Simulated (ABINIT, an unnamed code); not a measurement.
**K2PtC2 (P-3m1): bands and cutoff in G0W0 with ABINIT**

Aim: raise bands and screening cutoff together for K2PtC2 (P-3m1) and follow gap and time.

Method: LDA and many-body steps on it, plane waves, in ABINIT 10.8.3.

### 1. The starting structure

The structure is trigonal, space group P-3m1 (No. 164). The conventional cell has a = 5.138 Å, b = 5.138 Å, c = 5.195 Å, α = 90.00°, β = 90.00°, γ = 120.00°. K has 6 C at 3.01 to 3.46 Å and 3 Pt at 3.30 Å nearest. Nearest to Pt lie 4 C at 1.96 to 3.23 Å and 6 K at 3.30 Å. Nearest to C lie 1 C at 1.27 Å and 2 Pt at 1.96 to 3.23 Å and 6 K at 3.01 to 3.46 Å. Farther neighbours are not listed.

The cell and positions are those that the Materials Project relaxed with its own functionals (PBE, PBE+U or r2SCAN), kept fixed. Spin-orbit coupling is left out unless a step names it.

### 2. Empty states on the mesh, 3×3×2 mesh, 234 bands

This step: ABINIT 10.8.3; DFT, LDA, plane waves, norm-conserving pseudopotentials.

The sums over transitions need many empty states on a uniform mesh; this step solves for them.

The input, run.abi:

```
acell 3*1.0 Angstrom
rprim 
  5.138339320813 -0.000000000003 0.000000000000
  -2.569169660404 4.449932385090 0.000000000000
  0.000000000000 0.000000000000 5.194543300000
ntypat 3
znucl 19 78 6
natom 5
typat 1 1 2 3 3
xred 
  0.333333333333 0.666666666667 0.778237730000
  0.666666666667 0.333333333333 0.221762270000
  0.000000000000 0.000000000000 0.500000000000
  0.000000000000 0.000000000000 0.877886530000
  0.000000000000 0.000000000000 0.122113470000
pp_dirpath "pseudos"
pseudos "K.upf, Pt.upf, C.upf"
ecut 37
ngkpt 3 3 2
nshiftk 1
shiftk 0 0 0
kptopt 1
chksymbreak 0
iscf -2
irdden 1
istwfk *1
nband 234
nbdbuf 20
tolwfr 1e-09
nstep 60
prtvol 0
indata_prefix "in"
outdata_prefix "out"
tmpdata_prefix "tmp"
```

Command:

```bash
$ OMP_NUM_THREADS=1 mpirun -n 4 abinit run.abi > log
```

Numbers of over 12 decimals in the logs are rounded to 6 here.

Log:

```text
.Version 10.8.3 of ABINIT. v10.8.2 released Aug 2026.

 Symmetries : space group P-3 m 1 (#164); Bravais hP (primitive hexag.)
[... echo of the input left out ...]
== DATASET  1 ==================================================================
-   mpi_nproc: 4, omp_nthreads: 1 (-1 if OMP is not activated)

--- !DatasetInfo
iteration_state: {dtset: 1, }
dimensions: {natom: 5, nkpt: 6, mband: 234, nsppol: 1, nspinor: 1, nspden: 1, mpw: 8625, }
cutoff_energies: {ecut:  37.0, pawecutdg:  -1.0, }
[...]
2.77944    2.83522    2.83522    2.83890    2.83890    2.85305    2.87880    2.90792
   2.90793    2.91335    2.91336    2.93803    2.96546    2.96748    2.98957    2.99023
   2.99916    3.01430
 prteigrs : prtvol=0 or 1, do not print more k-points.

== END DATASET(S) ==============================================================
================================================================================

 -outvars: echo values of variables after computation  --------
            nband         234
             nkpt           6
          spgroup         164
 [... the other variables as echoed above ...]

 Calculation completed.
```

Run time: 3.3 min. Hardware: 4 MPI ranks of Arm Neoverse V2, shared host; peak memory 0.56 GiB; 13 min of CPU time.

Numbers from this step:

```
gap                                                           : 1.142 eV
k of the valence top                                          : 0, 0, 0.5
k of the conduction bottom                                    : 0.3333, 0, 0.5
least direct gap                                              : 1.171 eV
k points computed                                             : 6
lowest point of the top converged band, above the valence top : 70.5178 eV
```

On this mesh the gap is 1.142 eV.

The density comes from a self-consistent run that is not shown.

### 3. Screening, 3×3×2 mesh, 46 bands, screening to 62.6 eV

The RPA dielectric matrix is built and inverted for each q.

This step: RPA screening on LDA, plane waves, norm-conserving pseudopotentials.

run.abi: that of step 2 with these lines changed.

```diff
@@ -23,10 +23,11 @@
 chksymbreak 0
-iscf -2
-irdden 1
 istwfk *1
-nband 234
-nbdbuf 20
-tolwfr 1e-09
-nstep 60
-prtvol 0
+occopt 1
+irdwfk 1
+optdriver 3
+nband 46
+ecuteps 2.3
+inclvkb 2
+awtr 1
+symchi 1
 indata_prefix "in"
```

Log:

```text
.Version 10.8.3 of ABINIT. v10.8.2 released Aug 2026.

 Symmetries : space group P-3 m 1 (#164); Bravais hP (primitive hexag.)
[... echo of the input left out ...]
== DATASET  1 ==================================================================
-   mpi_nproc: 4, omp_nthreads: 1 (-1 if OMP is not activated)

--- !DatasetInfo
iteration_state: {dtset: 1, }
dimensions: {natom: 5, nkpt: 6, mband: 46, nsppol: 1, nspinor: 1, nspden: 1, mpw: 8625, }
cutoff_energies: {ecut:  37.0, pawecutdg:  -1.0, }
electrons: {nelect:   4.40000000E+01, charge:   0.00000000E+00, occopt:   1.00000000E+00, tsmear:   1.00000000E-02, }

 SCREENING: Calculation of the susceptibility and dielectric matrices

 Based on a program developped by R.W. Godby, V. Olevano, G. Onida, and L. Reining.
 Incorporated in ABINIT by V. Olevano, G.-M. Rignanese, and M. Torrent.
.Using double precision arithmetic ; gwpc =  8

[... cell and pseudopotentials left out ...]
--------------------------------------------------------------------------------

 ==== K-mesh for the wavefunctions ====
 Number of points in the irreducible wedge :     6
[... list of points left out ...]
 Together with 12 symmetry operations and time-reversal symmetry
 yields    18 points in the full Brillouin Zone.

 ==== Q-mesh for the screening function ====
 Number of points in the irreducible wedge :     6
[... list of points left out ...]
 Together with 12 symmetry operations and time-reversal symmetry
 yields    18 points in the full Brillouin Zone.

 setmesh: FFT mesh size selected  =    30x   30x   36
          total number of points  =        32400

 vcoul_init : cutoff-mode = AUXILIARY_FUNCTION
 q-points for optical limit:   1
     1)      0.000010    0.000020    0.000030

- screening: taking advantage of time-reversal symmetry
- Maximum band index for partially occupied states nbvw = 22
- Remaining bands to be divided among processors   nbcw = 24
- Number of bands treated by each node ~6

 Number of electrons calculated from density =   44.0000; Expected =   44.0000
 average of density, n =  0.054895
 r_s =    1.6323
 omega_plasma =   22.6007 [eV]

 calculating chi0 at frequencies [eV] :
  1    0.000000E+00    0.000000E+00
  2    0.000000E+00    2.260070E+01

--------------------------------------------------------------------------------
  q-point number  1        q = ( 0.000000, 0.000000, 0.000000) [r.l.u.]
--------------------------------------------------------------------------------
[... chi0 elements left out ...]
 For q-point:  0.000010 0.000020 0.000030
  dielectric constant =  28.3809
  dielectric constant without local fields =  35.5327

  Average fulfillment of the sum rule on Im[epsilon] for q-point    1 :     25.60  [%]
[... wings left out ...]
  q-point number  2        q = ( 0.333333, 0.000000, 0.000000) [r.l.u.]
--------------------------------------------------------------------------------
[... chi0 elements left out ...]
  Average fulfillment of the sum rule on Im[epsilon] for q-point    2 :     36.11  [%]

 [... 4 further q-points ...]
```

The job ended after 12 s (4 MPI ranks; peak memory 0.97 GiB).

Numbers from this step:

```yaml
eps_infinity_with_local_fields_on_this_mesh_along_the_program_s_q_direction: 28.38
the_same_without_local_fields: 35.53
plasma_frequency: 22.60 eV
plane_waves_in_the_screening_matrix: 145
```

Local fields lower ε∞ by 20 %. On a Γ-centred mesh this coarse the value itself is usually too large, while a short band sum pulls it down.

### 4. 46 bands, 62.6 eV

The self-energy is evaluated for the states that the input lists, and the levels follow from it, in one-shot runs by the linearised quasiparticle equation.

This step: G0W0 on LDA, plane waves, norm-conserving pseudopotentials.

run.abi: that of step 3 with these lines changed.

```diff
@@ -26,8 +26,19 @@
 irdwfk 1
-optdriver 3
+optdriver 4
 nband 46
+gwcalctyp 0
+ecutsigx 37
+symsigma 1
+nkptgw 3
+kptgw 
+  0.0000000000 0.0000000000 0.5000000000
+  0.3333333333 0.0000000000 0.5000000000
+  0.0000000000 0.0000000000 0.0000000000
+bdgw 
+  21 24
+  21 24
+  21 24
 ecuteps 2.3
-inclvkb 2
-awtr 1
-symchi 1
+irdscr 1
+ppmodel 1
 indata_prefix "in"
```

Log:

```text
.Version 10.8.3 of ABINIT. v10.8.2 released Aug 2026.

 Symmetries : space group P-3 m 1 (#164); Bravais hP (primitive hexag.)
[... echo of the input left out ...]
== DATASET  1 ==================================================================
-   mpi_nproc: 4, omp_nthreads: 1 (-1 if OMP is not activated)

--- !DatasetInfo
iteration_state: {dtset: 1, }
dimensions: {natom: 5, nkpt: 6, mband: 46, nsppol: 1, nspinor: 1, nspden: 1, mpw: 8625, }
cutoff_energies: {ecut:  37.0, pawecutdg:  -1.0, }
electrons: {nelect:   4.40000000E+01, charge:   0.00000000E+00, occopt:   1.00000000E+00, tsmear:   1.00000000E-02, }

 SIGMA: Calculation of the GW corrections

 Based on a program developped by R.W. Godby, V. Olevano, G. Onida, and L. Reining.
 Incorporated in ABINIT by V. Olevano, G.-M. Rignanese, and M. Torrent.
.Using double precision arithmetic ; gwpc =  8

[... cell and pseudopotentials left out ...]
--------------------------------------------------------------------------------

 ==== K-mesh for the wavefunctions ====
 Number of points in the irreducible wedge :     6
[... list of points left out ...]
 Together with 12 symmetry operations and time-reversal symmetry
 yields    18 points in the full Brillouin Zone.

 ==== Q-mesh for screening function ====
 Number of points in the irreducible wedge :     6
[... list of points left out ...]
 Together with 12 symmetry operations and time-reversal symmetry
 yields    18 points in the full Brillouin Zone.

 vcoul_init : cutoff-mode = AUXILIARY_FUNCTION
 q-points for optical limit:   1
     1)      0.000010    0.000020    0.000030
 setmesh: FFT mesh size selected  =    48x   48x   54
          total number of points  =       124416

 Number of electrons calculated from density =   44.0000; Expected =   44.0000
 average of density, n =  0.054895
 r_s =    1.6323
 omega_plasma =   22.6007 [eV]

 === KS Band Gaps ===
  >>>> For spin  1
   Minimum direct gap =   1.1707 [eV], located at k-point      :   0.3333  0.0000  0.5000
   Fundamental gap    =   1.1416 [eV], Top of valence bands at :   0.0000  0.0000  0.5000
                                       Bottom of conduction at :   0.3333  0.0000  0.5000
 SIGMA fundamental parameters:
 PLASMON POLE MODEL  1
 number of plane-waves for SigmaX                 8589
 number of plane-waves for SigmaC and W            145
 number of plane-waves for wavefunctions          8589
 number of bands                                    46
 number of independent spin polarizations            1
 number of spinorial components                      1
 number of k-points in IBZ                           6
 number of q-points in IBZ                           6
 number of symmetry operations                      12
 number of k-points in BZ                           18
 number of q-points in BZ                           18
 number of frequencies for dSigma/dE                 9
 frequency step for dSigma/dE [eV]                0.25
 number of omega for Sigma on real axis              0
 max omega for Sigma on real axis  [eV]           0.00
 zcut for avoiding poles [eV]                     0.10

 EPSILON^-1 parameters (SCR file):
 dimension of the eps^-1 matrix on file            145
 dimension of the eps^-1 matrix used               145
 number of plane-waves for wavefunctions          8589
 number of bands                                    46
 number of q-points in IBZ                           6
 number of frequencies                               2
 number of real frequencies                          1
 number of imag frequencies                          1

 matrix elements of self-energy operator (all in [eV])

 Perturbative Calculation

--- !SelfEnergy_ee
iteration_state: {dtset: 1, }
kpoint     : [   0.000,    0.000,    0.500, ]
spin       : 1
KS_gap     :    2.019
QP_gap     :    3.331
Delta_QP_KS:    1.313
data: !SigmaeeData |
     Band     E0 <VxcDFT>   SigX SigC(E0)      Z dSigC/dE  Sig(E)    E-E0       E
       21   3.802 -18.380 -21.546   3.780   0.758  -0.319 -17.915   0.465   4.267
       22   3.802 -18.380 -21.546   3.780   0.758  -0.319 -17.915   0.465   4.267
       23   5.821 -11.100  -6.618  -2.265   0.802  -0.247  -9.323   1.777   7.598
       24   5.821 -11.100  -6.618  -2.265   0.802  -0.247  -9.323   1.777   7.598

--- !SelfEnergy_ee
iteration_state: {dtset: 1, }
kpoint     : [   0.333,    0.000,    0.500, ]
spin       : 1
KS_gap     :    1.171
QP_gap     :    2.068
Delta_QP_KS:    0.897
data: !SigmaeeData |
     Band     E0 <VxcDFT>   SigX SigC(E0)      Z dSigC/dE  Sig(E)    E-E0       E
       21   3.751 -18.317 -21.517   3.789   0.758  -0.319 -17.871   0.447   4.197
       22   3.773 -18.261 -21.416   3.761   0.758  -0.319 -17.801   0.460   4.234
[...]
--- !SelfEnergy_ee
iteration_state: {dtset: 1, }
kpoint     : [   0.000,    0.000,    0.000, ]
spin       : 1
KS_gap     :    4.930
QP_gap     :    5.935
Delta_QP_KS:    1.004
data: !SigmaeeData |
     Band     E0 <VxcDFT>   SigX SigC(E0)      Z dSigC/dE  Sig(E)    E-E0       E
[...]
22   2.347 -19.266 -23.897   5.010   0.720  -0.388 -18.993   0.273   2.620
       23   7.278  -9.570  -5.253  -2.766   0.824  -0.214  -8.293   1.277   8.555
       24   7.775  -7.757  -3.120  -3.045   0.829  -0.206  -6.438   1.319   9.094

== END DATASET(S) ==============================================================
================================================================================

 -outvars: echo values of variables after computation  --------
           etotal      0.0000000000E+00
            nband          46
             nkpt           6
          spgroup         164
 [... the other variables as echoed above ...]

 Calculation completed.
```

Wall time 5.3 s (4 MPI ranks); peak memory 0.74 GiB.

This step gave:

```yaml
g0w0_gap_on_the_points_computed: 2.034 eV
starting_gap_on_the_mesh: 1.142 eV
k_of_the_valence_top: 0, 0, 0.5
k_of_the_conduction_bottom: 0.3333, 0, 0.5
z_at_the_valence_top: 0.758
z_at_the_conduction_bottom: 0.807
least_direct_g0w0_gap_on_the_computed_points: 2.067 eV
```

The gap on the mesh goes from 1.14 eV to 2.03 eV, a correction of +0.89 eV.

### 5. Screening, 3×3×2 mesh, 100 bands, screening to 114.3 eV

This step: RPA screening on LDA, plane waves, norm-conserving pseudopotentials.

run.abi: that of step 4 with these lines changed.

```diff
@@ -26,19 +26,8 @@
 irdwfk 1
-optdriver 4
-nband 46
-gwcalctyp 0
-ecutsigx 37
-symsigma 1
-nkptgw 3
-kptgw 
-  0.0000000000 0.0000000000 0.5000000000
-  0.3333333333 0.0000000000 0.5000000000
-  0.0000000000 0.0000000000 0.0000000000
-bdgw 
-  21 24
-  21 24
-  21 24
-ecuteps 2.3
-irdscr 1
-ppmodel 1
+optdriver 3
+nband 100
+ecuteps 4.2
+inclvkb 2
+awtr 1
+symchi 1
 indata_prefix "in"
```

Log:

```text
.Version 10.8.3 of ABINIT. v10.8.2 released Aug 2026.

 Symmetries : space group P-3 m 1 (#164); Bravais hP (primitive hexag.)
[... echo of the input left out ...]
== DATASET  1 ==================================================================
-   mpi_nproc: 4, omp_nthreads: 1 (-1 if OMP is not activated)

--- !DatasetInfo
iteration_state: {dtset: 1, }
dimensions: {natom: 5, nkpt: 6, mband: 100, nsppol: 1, nspinor: 1, nspden: 1, mpw: 8625, }
cutoff_energies: {ecut:  37.0, pawecutdg:  -1.0, }
electrons: {nelect:   4.40000000E+01, charge:   0.00000000E+00, occopt:   1.00000000E+00, tsmear:   1.00000000E-02, }

 SCREENING: Calculation of the susceptibility and dielectric matrices

 Based on a program developped by R.W. Godby, V. Olevano, G. Onida, and L. Reining.
 Incorporated in ABINIT by V. Olevano, G.-M. Rignanese, and M. Torrent.
.Using double precision arithmetic ; gwpc =  8

[... cell and pseudopotentials left out ...]
--------------------------------------------------------------------------------

 ==== K-mesh for the wavefunctions ====
 Number of points in the irreducible wedge :     6
[... list of points left out ...]
 Together with 12 symmetry operations and time-reversal symmetry
 yields    18 points in the full Brillouin Zone.

 ==== Q-mesh for the screening function ====
 Number of points in the irreducible wedge :     6
[... list of points left out ...]
 Together with 12 symmetry operations and time-reversal symmetry
 yields    18 points in the full Brillouin Zone.

 setmesh: FFT mesh size selected  =    32x   32x   36
          total number of points  =        36864

 vcoul_init : cutoff-mode = AUXILIARY_FUNCTION
 q-points for optical limit:   1
     1)      0.000010    0.000020    0.000030

- screening: taking advantage of time-reversal symmetry
- Maximum band index for partially occupied states nbvw = 22
- Remaining bands to be divided among processors   nbcw = 78
- Number of bands treated by each node ~19

 Number of electrons calculated from density =   44.0000; Expected =   44.0000
 average of density, n =  0.054895
 r_s =    1.6323
 omega_plasma =   22.6007 [eV]

 calculating chi0 at frequencies [eV] :
  1    0.000000E+00    0.000000E+00
  2    0.000000E+00    2.260070E+01

--------------------------------------------------------------------------------
  q-point number  1        q = ( 0.000000, 0.000000, 0.000000) [r.l.u.]
--------------------------------------------------------------------------------
[... chi0 elements left out ...]
 For q-point:  0.000010 0.000020 0.000030
  dielectric constant =  28.7366
  dielectric constant without local fields =  35.6896

  Average fulfillment of the sum rule on Im[epsilon] for q-point    1 :     51.33  [%]
[... wings left out ...]
  q-point number  2        q = ( 0.333333, 0.000000, 0.000000) [r.l.u.]
--------------------------------------------------------------------------------
[... chi0 elements left out ...]
  Average fulfillment of the sum rule on Im[epsilon] for q-point    2 :     60.94  [%]

 [... 4 further q-points ...]
```

Wall time 41 s (4 MPI ranks); peak memory 1.3 GiB.

Numbers from this step:

| Item | Value |
| --- | --- |
| ε∞ with local fields, on this mesh, along the program's q direction | 28.74 |
| the same without local fields | 35.69 |
| plasma frequency | 22.60 eV |
| plane waves in the screening matrix | 339 |

[end of part 1 of 2]

[Paths, hosts, dates, memory and timing lines, banners, echoed tables and standing remarks are left out of the program output.]

[Logs are printed without paths, hosts, clocks, repeated set-up lines and the standing remarks that a program may print on its own settings, such as how far it seeks lower states.]

[Runs of the session that timed out or met a known fault of the program may be left out.]

[Hosts, paths, dates, database ids (printed as entryN), source tags and the programs' standing remarks are cut or masked in the printed files.]

[G0W0 gaps are taken among the corrected bands and points alone; a level outside them can change the order at an edge.]

[Where the unnamed code stands beside ABINIT at settings called matched, ABINIT's density can come from a denser mesh and the files from another edition; pairs whose starting gaps differed by over 0.03 eV were left out, so agreement reads better than it is.]
